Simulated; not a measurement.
# The interstitial O_i (void) in MgF2 (P4_2/mnm) at charge −1, part 2 of 2

How does the lattice of MgF2 (P4_2/mnm) respond to O_i (void) at charge −1, and which states lie at the filling edge? The model is a cell of 72 host atoms with 1 O put in.

Plane-wave PAW DFT, PBEsol; relaxation and single points of a defect supercell at fixed charge in a uniform background.

So far: Starting point; Geometry, PBEsol.

## (3) Single point

Level of this step: plane-wave PAW DFT, PBEsol; single point of a charged defect supercell on the structure relaxed with PBEsol; PAW set soft_1.

The relaxed structure is kept and the sampling changed to a 2×2×2 shifted mesh. This run also reports how far each state near the gap is spread, and the spin density at the nuclei.

The sampling is now a 2×2×2 shifted mesh.

Input file qm1_M1.point/input.yaml:

```yaml
crystal:
  checkpoint: "../qm1_M1.relax.run"
  host: checkpoint
total_charge: -1
basis:
  ecutwfc: 420
  xc_grid: 2
hamiltonian:
  xc: pbesol
  pseudopotentials: { kind: paw, paw: { folder: soft_1 }, xc_functional: pbe }
kpoints:
  mp_grid: { grid: [2, 2, 2], shift: [0.5, 0.5, 0.5] }
magnetization:
  spin_polarized: true
  initial_magnetization: 1
  spin_locking: { lock_magnetization: hard }
scf:
  occupations: { method: fermi_dirac, width: 0.01 }
  max_iter: 60
output:
  forces: true
  eigenvalues: true
  charged_corrections:
    epsilon: [2.03, 2.03, 2.06]
    static_epsilon: [5.73, 5.73, 4.84]
    defect_position: [0.0, 0.25, 0.25]
  eigenstates: { localisation: true }
  populations: true
  efg: {}
checkpoint:
  read: "../qm1_M1.relax.run"
  write: "../qm1_M1.point.run"
  compress: false
  write_wavefunctions: false
  write_every: 100000
```

Started as:

```bash
$ dft run input.yaml --threads 4 --pin off --max-ram 7536MiB --backend cpu --events-out ev --progress --plain --runs-dir out
```

Numbers of over 12 decimals in the logs are rounded to 6 here.

The log of the run:

```text
[...]
crystal.checkpoint: the structure is that of <dir>, a `relax` run, at its step 13: its result, under pbesol at a charge of -1 e; 73 atoms read, 0 with a starting moment; crystal.structure_sha256 for this input is
[...]
Crystal: 73 atoms, lattice volume = 791.292 Å³
Basis set: ecut = 420 eV, 15483 PW (Γ), exchange–correlation on 128×128×128 points (8 copies of the dense FFT grid, shifted against one another)
Bands: 365, of which v1, the nominal top of the filled ones, is band 292 counted from 1 (291 counted from 0)
Symmetry: 1 space group operations
[...]
k-points: 4 of 8 (time reversal used)
[...]
Stability of the state it starts from, as read at its close in the collinear treatment: not read negative (Ritz values of 1 − χ₀K, real part plus size of imaginary part, from 0.94 to 1.1, by its mixing steps under no symmetry); [...]
Starting moments: Σ|m| = 1 μB on 73 of 73 sites; this step starts from the density that it was given
[...]
iter 1 solved again at ethr=3.47e-8 eV; its pass at ethr=3.10e-3 eV (dr2=2.02e-4 eV) is discarded
[...]
SCF iter   4: F=-84980.378536 eV  HF=-84980.378536 eV  |F-HF|=7.28e-10  |Δ(HF+E_count)|=   1.40e-8  Δρ=4.83e-7 (↑3.34e-7 ↓4.83e-7)  dr2=2.49e-9  dr2_m=3.97e-10  M=1.000 μB ∫|m|=1.087 μB  ethr=6.75e-12  ⟨swp⟩=3.0  Hψ=6472  notcnv=0
SCF 1 converged in 4 iterations: F = -84980.378536 eV  dr2 = 2.49e-9
[...]
SCF converged after 4 iterations
Magnetization: 1.0000 μB (292.0000 up, 291.0000 down)
Absolute magnetization: 1.0866 μB (∫|ρ↑−ρ↓|, with the PAW one-centre terms)
[...]
Per-site moments (μB) at R_I (Å): [(-2.2827510866791805e-5, 0.812809), (9.571703577061724e-5, 0.805123), (9.611491405716979e-6, 0.821375), [... 70 left out ...]
Free energy (F): -84980.378536 eV
[...]
Internal energy: -84980.378536 eV  (E = F + TS)
E sigma→0 (E₀):  -84980.378536 eV
Fermi energy:    5.237615 (↑ 7.063760, ↓ 5.206560) eV
[...]
--- Forces (eV/Å), atoms counted from 1 ---
  atom   1  Mg     0.00207972    -0.00443169    -0.00017596
  atom   2  Mg     0.00179258    -0.00058073    -0.00289498
  [... 2 atoms left out ...]
  atom   5  F     -0.00008620     0.00040421     0.00010356
  atom   6  F     -0.00003137     0.00139813    -0.00067328
  [... 1 atom left out ...]
  atom   8  Mg     0.00282853    -0.00252859     0.00200393
  [... 2 atoms left out ...]
  atom  11  F     -0.00422822     0.00106801    -0.00052489
  [... 14 atoms left out ...]
  atom  26  Mg    -0.00331157    -0.00385959     0.00049984
  [... 10 atoms left out ...]
  atom  37  Mg    -0.00385918    -0.00070406     0.00111381
  [... 1 atom left out ...]
  atom  39  F      0.00125826     0.00152424    -0.00029432
  atom  40  F      0.00053197     0.00068135     0.00155775
  [... 32 atoms left out ...]
  atom  73  O     -0.00285372     0.00212006     0.00304380
  max |Σ_I F_I| component: 2.24e-5 eV/Å
--- PAW observables at the nuclei: V_zz in 10²¹ V/m², potentials from the cell's mean, atoms counted from 1 ---
  atom   1  Mg V_zz =    +0.748828   η = 0.1276   by run symmetry: allowed
            electrostatic potential = -1100.187905 V   contact ρ = 7790.617087 e/Å³   contact ρ_s (e/Å³): all electrons -0.001091, valence -0.001066
  [... 6 lines on atoms farther from the defect left out ...]
  atom   5  F  V_zz =    -4.991119   η = 0.3234   by run symmetry: allowed
[...]
atom   6  F  V_zz =    -5.317138   η = 0.4990   by run symmetry: allowed
[...]
atom   8  Mg V_zz =    +0.808373   η = 0.2848   by run symmetry: allowed
[...]
atom  11  F  V_zz =    -5.183959   η = 0.3938   by run symmetry: allowed
[...]
atom  26  Mg V_zz =    -1.511436   η = 0.6866   by run symmetry: allowed
[...]
atom  37  Mg V_zz =    -1.508378   η = 0.2305   by run symmetry: allowed
[...]
atom  39  F  V_zz =    -4.787822   η = 0.4851   by run symmetry: allowed
[...]
atom  40  F  V_zz =    -4.626174   η = 0.2290   by run symmetry: allowed
[...]
atom  73  O  V_zz =   +19.490467   η = 0.0534   by run symmetry: allowed
[...]
F Makov-Payne    = n/a  (the rows are of the electrons' constant alone; dft place-levels tells what screens the charge)
[...]
--- Band table (eV; the first three rows and the last of 8) ---
[...]
[... further k-points left out ...]
--- Löwdin populations: 73 sites ---
  site symbol       q [e]    m [muB]
     0     Mg      8.3470     0.0001
     1     Mg      8.3466     0.0002
  [... 2 atoms left out ...]
     4      F      7.7776     0.0000
     5      F      7.7757     0.0021
  [... 1 atom left out ...]
     7     Mg      8.3476     0.0009
  [... 2 atoms left out ...]
    10      F      7.7727     0.0057
  [... 14 atoms left out ...]
    25     Mg      8.3662    -0.0044
  [... 10 atoms left out ...]
    36     Mg      8.3650    -0.0043
  [... 1 atom left out ...]
    38      F      7.7781    -0.0001
    39      F      7.7719     0.0105
  [... 32 atoms left out ...]
    72      O      6.9037     0.7880
  spilling = 0.004394 (of n_electrons = 583.000000)
```

Run time: 2.8 min. Hardware: 4 threads of Arm Neoverse V1, shared host; peak memory 5.3 GiB.

Under PBEsol at a 2×2×2 shifted mesh the largest force component on this structure is 0.01 eV/Å.

States next to the filling edge at the first k-point, on the run's own zero (eigenstates.tsv). The participation number counts the atoms that a state is spread over, of 73; bands count from 0.

```csv
spin,band,energy (eV),occupation,participation,largest share on,share
down,285,2.200,1.00,30.8,F53,0.08
down,286,2.412,1.00,4.5,F65,0.38
down,287,2.690,1.00,3.2,F45,0.50
down,288,2.896,1.00,3.5,F45,0.40
down,289,3.910,1.00,2.1,O73,0.69
down,290,4.214,1.00,1.8,O73,0.73
down,291,6.200,0.00,1.9,O73,0.69
down,292,9.859,0.00,70.0,F36,0.02
down,293,11.066,0.00,57.8,F54,0.03
down,294,11.123,0.00,57.2,F18,0.03
down,295,11.199,0.00,64.5,F21,0.03
up,286,2.204,1.00,35.7,F22,0.06
up,287,2.537,1.00,4.1,F45,0.40
up,288,2.764,1.00,4.3,F48,0.34
up,289,3.464,1.00,2.4,O73,0.63
up,290,3.745,1.00,2.0,O73,0.69
up,291,4.277,1.00,2.4,O73,0.56
up,292,9.852,0.00,70.1,F36,0.02
up,293,11.049,0.00,57.5,F71,0.03
up,294,11.114,0.00,57.0,F18,0.03
up,295,11.190,0.00,65.4,F21,0.03
up,296,12.091,0.00,61.2,F54,0.03
```

Under PBEsol at the first k-point of a 2×2×2 shifted mesh, the highest filled state is spin up, spread over 2 of 73 atoms, and the lowest empty one, 1.92 eV above it, is spin down, spread over 2 of 73 atoms.

Löwdin populations of the atoms near the centre, and their excess over far atoms of the same element, which can also hold differences between inequivalent host sites (the log counts sites from 0):

```csv
atom,distance from the centre (Å),electrons,excess
O73,1.31,6.904,-
F11,1.87,7.773,-0.004
F6,1.98,7.776,-0.001
F40,2.01,7.772,-0.005
Mg26,2.39,8.366,0.018
Mg37,2.40,8.365,0.017
Mg8,2.44,8.348,0.000
Mg1,2.47,8.347,-0.001
```

The largest moments in the atoms' spheres: O73 0.66, F45 0.20, F40 0.01, F65 0.01, F11 0.01, F46 0.00 μB.

Isotropic hyperfine couplings from the contact spin densities (Fermi contact term with core polarisation, no dipolar part), the largest:

```csv
atom,isotope,distance from the centre (Å),contact spin density (e/Å³),A (MHz)
F45,19F,3.28,0.755,470.9
F40,19F,2.01,0.0806,50.2
F65,19F,5.30,0.0452,28.2
O73,17O,1.31,0.298,-26.8
F11,19F,1.87,0.0406,25.3
F47,19F,3.46,-0.0217,-13.5
F12,19F,2.90,-0.0143,-8.9
F39,19F,2.86,-0.00981,-6.1
F42,19F,4.03,-0.00783,-4.9
F58,19F,3.45,-0.00774,-4.8
```

From the caveats of place-levels on the PBEsol run of this state at a 2×2×2 shifted mesh, each cut to its opening words:

- charge −1 (1 μB): the far atoms show a dipole or second moment of the defect's charge, for which the correction takes or leaves out 0.054 eV: further moments aren't read, and [...]
- charge −1 (1 μB): flagged: stability check not made

## (4) Results

```yaml
charge: −1
total_moment: 1.00 μB, locked in the input
energy_gained_in_the_first_finished_relaxation_of_this_state_as_set_up: 7.49 eV, from the start as set up
largest_displacement_from_the_places_given_at_the_start: 1.47 Å
neighbours_of_o73: Mg 1.99, Mg 1.99, F 2.03, Mg 2.06, F 2.57, F 2.65, F 2.67, F 2.68 Å
correction_by_place_levels_image_charge_and_alignment_pbesol: 0.20 eV
highest_filled_state_at_the_first_k_point: spin up, spread over 2 of 73 atoms
lowest_empty_state_at_the_first_k_point: 1.92 eV above it, spin down, spread over 2 of 73 atoms
largest_moment_in_an_atom_s_sphere: 0.66 μB on O73
largest_contact_hyperfine_coupling: 471 MHz (19F, F45)
```

In words: At charge −1 the cell relaxes by 7.49 eV from its start (a figure that depends in part on that start) in its first finished relaxation; after the last one (PBEsol) atoms stand up to 1.47 Å from the places given at the start; at the first k-point the highest filled state is spread over 2 of 73 atoms and the lowest empty one lies 1.92 eV above it. place-levels (PBEsol) holds charge −1 at 1 μB, and puts (0/−1) at 3.35 eV and (−1/−2) at 4.64 eV above the valence top, with a gap of 6.89 eV. The energy fell by 7.487 eV from the randomly displaced start; against the sites as typed, F45 ends farthest off, by 1.47 Å, once the mean shift is taken out. O73 ends 1.31 Å from where it was put, so the defect's name tells the start alone. Against a neutral run at the same places, place-levels reads the difference in charge as narrow (1.06 Å where it is widest against the cell, wide from 1.61 Å); the carrier so read can be that of either run. Limits: PBEsol makes the gap too small and tends to spread out bound carriers.

[Logs are printed without paths, hosts, clocks, repeated set-up lines and the standing remarks that a program may print on its own settings, such as how far it seeks lower states.]

[Hosts, paths, dates, database ids (printed as entryN), source tags and the programs' standing remarks are cut or masked in the printed files.]

[A defect's name tells the site on which it was built; relaxed atoms can leave that site.]

[For some hosts the program warned that the k-mesh of the response run may be too coarse for force constants and the static dielectric constant; such warnings are not shown here.]
